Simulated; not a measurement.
# SnI2 (model structure) sheet: optical absorption

Aim: how much light one layer of SnI2 (model structure) absorbs, and at which energies. The structure is a model built here, which may or may not match a known phase.

Program: an electronic-structure code. Level of theory: DFT, PBE, plane-wave PAW, default files, scalar-relativistic, independent-particle optical response without local fields. Results are calculated unless marked as measured.

This is a report of a sequence of runs, with most program output left out.

## 1. Starting point

The cell holds 3 atoms: 2 I and 1 Sn. Its edges and angles: a = 4.307 Å, b = 4.307 Å, c = 30.882 Å, α = 90.0°, β = 90.0°, γ = 120.0°. All Ge replaced by Sn in a single layer of GeI2. Vacuum lies along c. The height across the vacuum is the one that the program set for its solve, not the one typed.

Structure file:

```cif
data_structure
_symmetry_space_group_name_H-M 'P 1'
_symmetry_Int_Tables_number 1
_cell_length_a 4.3074
_cell_length_b 4.3074
_cell_length_c 30.8817
_cell_angle_alpha 90.000
_cell_angle_beta 90.000
_cell_angle_gamma 120.000
_cell_volume 496.22
loop_
_atom_site_label
_atom_site_type_symbol
_atom_site_fract_x
_atom_site_fract_y
_atom_site_fract_z
_atom_site_occupancy
I1 I 0.00000 0.00000 0.37135 1
I2 I 0.66667 0.33333 0.25669 1
Sn3 Sn 0.33333 0.66667 0.31402 1
```

## 2. Relaxation

The structure was built or cut out here, so it is relaxed before any spectrum is computed.

This step: DFT, PBE, plane-wave PAW, default files, scalar-relativistic, relaxation.

File input.yaml:

```yaml
crystal:
  lattice:
    - [4.30744472, 0.0, 0.0]
    - [-2.15372236, 3.73035656, 0.0]
    - [0.0, 0.0, 19.395]
  atoms:
    - { symbol: I, position: [0.0, 0.0, 0.59128295] }
    - { symbol: I, position: [0.66666667, 0.33333333, 0.40871705] }
    - { symbol: Sn, position: [0.33333333, 0.66666667, 0.5] }
  periodic: [true, true, false]
kpoints:
  mp_grid: { grid: [7, 7, 1] }
scf:
  occupations: { method: fermi_dirac, width: 0.05 }
hamiltonian:
  xc: pbe
  pseudopotentials: { kind: paw }
output:
  forces: true
  stress: true
relax:
  f_tol: 0.02
  max_steps: 50
  cell: {}
```

Command:

```console
dft run input.yaml --threads 4 --pin off --max-ram 8192MiB --backend cpu --events-out ev --progress --plain --runs-dir out
```

The job ended after 9.2 s (4 threads of Intel Xeon Platinum 8488C (Sapphire Rapids), shared host; peak memory 0.95 GiB).

With the open boundary the program solves in a cell lengthened to 30.9 Å along the normal; volumes below are of that cell.

The steps of the relaxation:

```csv
step,energy less that of the first step (eV),largest force component (eV/Å),volume (Å³)
1,0.0000,0.9497,496.22
2,-0.2325,0.0293,509.61
3,-0.2604,0.0253,525.02
4,-0.2842,0.0077,556.14
5,-0.2845,0.0018,560.26
6*,-0.2861,0.0023,560.26
```

Relaxation steps marked * repeat the geometry before them on a plane-wave basis chosen anew for their cell, so energy and pressure can jump there.

Forces are held to the 12 operations that the run works with; a distortion that breaks them can't arise in this run.

```csv
cell as run,before,after,change
a (Å),4.307,4.577,+6.3 %
b (Å),4.307,4.577,+6.3 %
```

The atoms that moved most (Å, along periodic axes as changes of fractional coordinates times the final cell, across vacuum about the mean position):

```csv
atom,dx,dy,dz,length
I2,0.000,0.000,-0.075,0.075
I1,0.000,0.000,0.075,0.075
```

Final coordinates:

```cif
data_structure
_symmetry_space_group_name_H-M 'P 1'
_symmetry_Int_Tables_number 1
_cell_length_a 4.5770
_cell_length_b 4.5770
_cell_length_c 30.8817
_cell_angle_alpha 90.000
_cell_angle_beta 90.000
_cell_angle_gamma 120.000
_cell_volume 560.26
loop_
_atom_site_label
_atom_site_type_symbol
_atom_site_fract_x
_atom_site_fract_y
_atom_site_fract_z
_atom_site_occupancy
I1 I 0.00000 0.00000 0.37376 1
I2 I 0.66667 0.33333 0.25428 1
Sn3 Sn 0.33333 0.66667 0.31402 1
```

The relaxation ends with a largest force component of 0.0023 eV/Å.

## 3. Ground state and bands

First the ground state: is it a metal or has it a gap?

This step: DFT, PBE, plane-wave PAW, default files, scalar-relativistic, ground state.

The cell differs from the one that the last finished run ended in (c 30.882 → 18.690 Å).

File input.yaml:

```yaml
crystal:
  lattice:
    - [4.5769642946, 0.0, 0.0]
    - [-2.2884821473, 3.9637673513, 0.0]
    - [0.0, 0.0, 18.69]
  atoms:
    - { symbol: I, position: [0.0, 0.0, 0.5987125386] }
    - { symbol: I, position: [0.6666666667, 0.3333333333, 0.4012874614] }
    - { symbol: Sn, position: [0.3333333333, 0.6666666667, 0.5] }
kpoints:
  mp_grid: { grid: [7, 7, 1] }
  band_path:
    path:
      - [0.0, 0.0, 0.0]
      - [0.5, 0.0, 0.0]
      - [0.33333333, 0.33333333, 0.0]
      - [0.0, 0.0, 0.0]
    npoints: 20
scf:
  occupations: { method: fermi_dirac, width: 0.05 }
  n_extra_bands: 7
hamiltonian:
  xc: pbe
  pseudopotentials: { kind: paw }
output:
  forces: true
  stress: true
  populations: true
  write_bands: true
```

Run time: 3.5 s. Hardware: 4 threads; peak memory 0.82 GiB; 13 s of CPU time.

Numbers from this step:

| Property | Result |
| --- | --- |
| free energy | -21051.6209 eV |
| Fermi energy | -0.9164 eV |
| gap by band count | 2.051 eV |
| electrons | 48 |
| symmetry operations | 12 |
| gap on the k-mesh | 2.051 eV |
| gap on the path | 2.043 eV |
| least direct gap on the path | 2.432 eV |

There is a gap, 2.04 eV on the path, so no carriers' term is needed.

The electronic bands at the labelled points (eV, zero at the Fermi level; v1 is the highest filled band, c1 the lowest empty one):

```csv
point,v4,v3,v2,v1,c1,c2,c3,c4
Γ,-2.23,-2.05,-2.05,-1.47,0.97,1.84,1.84,4.29
halfway,-2.77,-2.33,-2.04,-1.19,1.59,2.27,2.45,4.62
M,-3.12,-2.29,-2.15,-1.67,1.78,2.52,2.76,4.15
halfway,-3.29,-2.36,-2.28,-1.33,2.25,2.40,2.79,4.63
K,-3.60,-2.35,-2.35,-1.19,2.45,2.45,2.93,5.71
halfway,-2.70,-2.37,-2.17,-1.10,1.93,2.19,2.50,4.82
Γ,-2.23,-2.05,-2.05,-1.47,0.97,1.84,1.84,4.29
```

## 4. Spectrum

With the density converged, the vertical transitions are summed over the zone.

This step: DFT, PBE, plane-wave PAW, default files, scalar-relativistic, independent-particle optical response without local fields.

input.yaml, the sections that differ from step 3:

```yaml
kpoints:
  mp_grid: { grid: [7, 7, 1] }
scf:
  occupations: { method: fixed }
output:
  optics:
    e_range: [0, 10]
    de: 0.05
    sigma: 0.15
    nscf_kmesh: { grid: [12, 12, 1] }
    bands: { spectra_wanted_up_to: 10 }
# crystal, hamiltonian: as in step 3
```

Run time: 19 s. Hardware: 4 threads; peak memory 1.1 GiB; 70 s of CPU time.

Numbers from this step:

| Property | Result |
| --- | --- |
| static polarisability along x | 3.747 Å |
| onset (0.5 % absorbance, or the direct gap if higher) | 2.439 eV |
| strongest absorbance peak | 3.903 eV |
| peak absorbance | 21.16 % |
| least direct gap on the mesh | 2.438 eV |
| bands summed | 58 |
| spectra valid up to | 14.22 eV |
| program's estimate of the k-sum error in Im epsilon | 0.09 % |
| electrons in the f-sum | 19.34 |

The absorbance of the free sheet, E ∥ x or y has structure finer than the step of the table below, so its rows give means over 0.25 eV, whole bins alone (the curve runs from 0 to 10 eV). Peaks (eV: height): 3.900: 21.2, 4.650: 14.6, 7.400: 14.0, 9.600: 9.65.

Absorbance of the free sheet, E ∥ x or y against photon energy; means over each step:

```csv
photon energy (eV),"absorbance of the free sheet, E ∥ x or y (%)"
2.00,5.6e-5
2.25,0.0443
2.50,1.04
2.75,3.32
3.00,9.78
3.25,15.2
3.50,17.5
3.75,19.8
4.00,19.3
4.25,12.8
4.50,12.7
4.75,13.7
5.00,11.6
5.25,5.77
5.50,1.59
5.75,3.33
6.00,4.50
6.25,3.18
6.50,2.89
6.75,3.51
7.00,4.98
7.25,9.78
7.50,13.0
7.75,11.1
8.00,9.90
8.25,8.38
8.50,7.93
8.75,7.06
9.00,7.73
9.25,8.41
9.50,9.34
9.75,8.74
```

Im polarisability per area, E ∥ x or y against photon energy; read off at these points:

photon energy (eV), Im polarisability per area, E ∥ x or y (Å) and a bar:
```
     2.00        0.0 
     2.50        0.6 ##
     3.00        5.8 ################
     3.50        9.7 ##########################
     3.90       11.0 ##############################
     4.00        9.9 ###########################
     4.50        5.0 ##############
     4.65        5.8 ################
     5.00        4.3 ############
     5.50        0.4 #
     6.00        1.3 ###
     6.50        0.7 ##
     7.00        1.2 ###
     7.40        3.5 #########
     7.50        3.2 #########
     8.00        2.2 ######
     8.50        1.6 ####
     9.00        1.5 ####
     9.50        1.7 #####
    10.00        1.1 ###
```

Re polarisability per area, E ∥ x or y against photon energy:

```csv
photon energy (eV),"Re polarisability per area, E ∥ x or y (Å)"
0.00,3.75
0.25,3.76
0.50,3.81
0.75,3.88
1.00,4.00
1.25,4.17
1.50,4.40
1.75,4.72
2.00,5.19
2.25,5.98
2.50,7.45
2.75,8.67
3.00,10.3
3.25,6.65
3.50,4.90
3.75,2.06
4.00,-2.61
4.25,-3.04
4.50,-1.06
4.75,-2.78
5.00,-3.29
5.25,-4.01
5.50,-2.12
5.75,-0.619
6.00,-1.11
6.25,-0.663
6.50,-0.229
6.75,0.349
7.00,0.839
7.25,1.56
7.50,-0.366
7.75,-0.653
8.00,-1.09
8.25,-0.916
8.50,-0.978
8.75,-0.800
9.00,-0.581
9.25,-0.649
9.50,-0.786
9.75,-1.26
10.00,-1.21
```

## 5. Static response with local fields

Perturbation theory gives the static response with local fields and the functional's kernel, and it needs no empty bands.

This step: DFT, PBE, plane-wave PAW, default files, scalar-relativistic, static field response by perturbation theory with local fields.

input.yaml, the sections that differ from step 4:

```yaml
crystal:
  lattice:
    - [4.5769642946, 0.0, 0.0]
    - [-2.2884821473, 3.9637673513, 0.0]
    - [0.0, 0.0, 18.69]
  atoms:
    - { symbol: I, position: [0.0, 0.0, 0.5987125386] }
    - { symbol: I, position: [0.6666666667, 0.3333333333, 0.4012874614] }
    - { symbol: Sn, position: [0.3333333333, 0.6666666667, 0.5] }
  periodic: [true, true, false]
dielectric: {}
# kpoints, scf, hamiltonian: as in step 4
# output: removed
```

It took 52 s on 4 threads; peak memory 2 GiB; 3.2 min of CPU time.

This step gave:

- static polarisability along x: 3.338 Å

Polarisability per area with local fields (Å):

```
3.34 0.00 0.00
0.00 3.34 0.00
0.00 0.00 0.45
```

Diagonal elements. Born, by row:

```csv
atom,Z*xx (e),Z*yy (e),Z*zz (e)
I1,-2.176,-2.176,-0.182
I2,-2.176,-2.176,-0.182
Sn3,4.353,4.353,0.364
```

The principal values of the polarisability per area with local fields are 0.45, 3.34 and 3.34 Å.

## 6. Outcome

* gap on the path: 2.04 eV
* least direct gap on the path: 2.43 eV
* static polarisability along x: 3.75 Å
* onset (0.5 % absorbance, or the direct gap if higher): 2.44 eV
* strongest absorbance peak: 3.90 eV
* peak absorbance: 21.2 %
* static polarisability along x (static response with local fields): 3.34 Å

**Reading.** At this level (PBE, independent particles) the SnI2 sheet has a static in-plane polarisability of 3.75 Å (3.34 Å with local fields) and absorbs 0.0 % of green light at normal incidence. The gap is indirect (2.04 eV), so absorption without phonons can begin only at the direct gap of 2.43 eV. In the base run the highest peak of the absorbance is 21.2 % of normally incident light, at 3.90 eV (E ∥ x, up to 10 eV). With local fields and the functional's kernel the static response is 3.34 against 3.75 for independent particles (-11 %). In the base spectrum excitons and phonon-assisted transitions are missing, and so are local fields; PBE gaps are as a rule too small, which pulls the onset down and the polarisability up. In the base run ε includes the program's bounded estimate of what the bands above those summed add. Spin-orbit coupling is left out although heavy atoms are present. In the base run the cell is 18.7 Å high, and the in-plane polarisability is (ε − 1) times that height over 4π; a run in another cell uses its own height.

[Logs are printed without paths, hosts, clocks, repeated set-up lines and the standing remarks that a program may print on its own settings, such as how far it seeks lower states.]

[Hosts, paths, dates, database ids (printed as entryN), source tags and the programs' standing remarks are cut or masked in the printed files.]
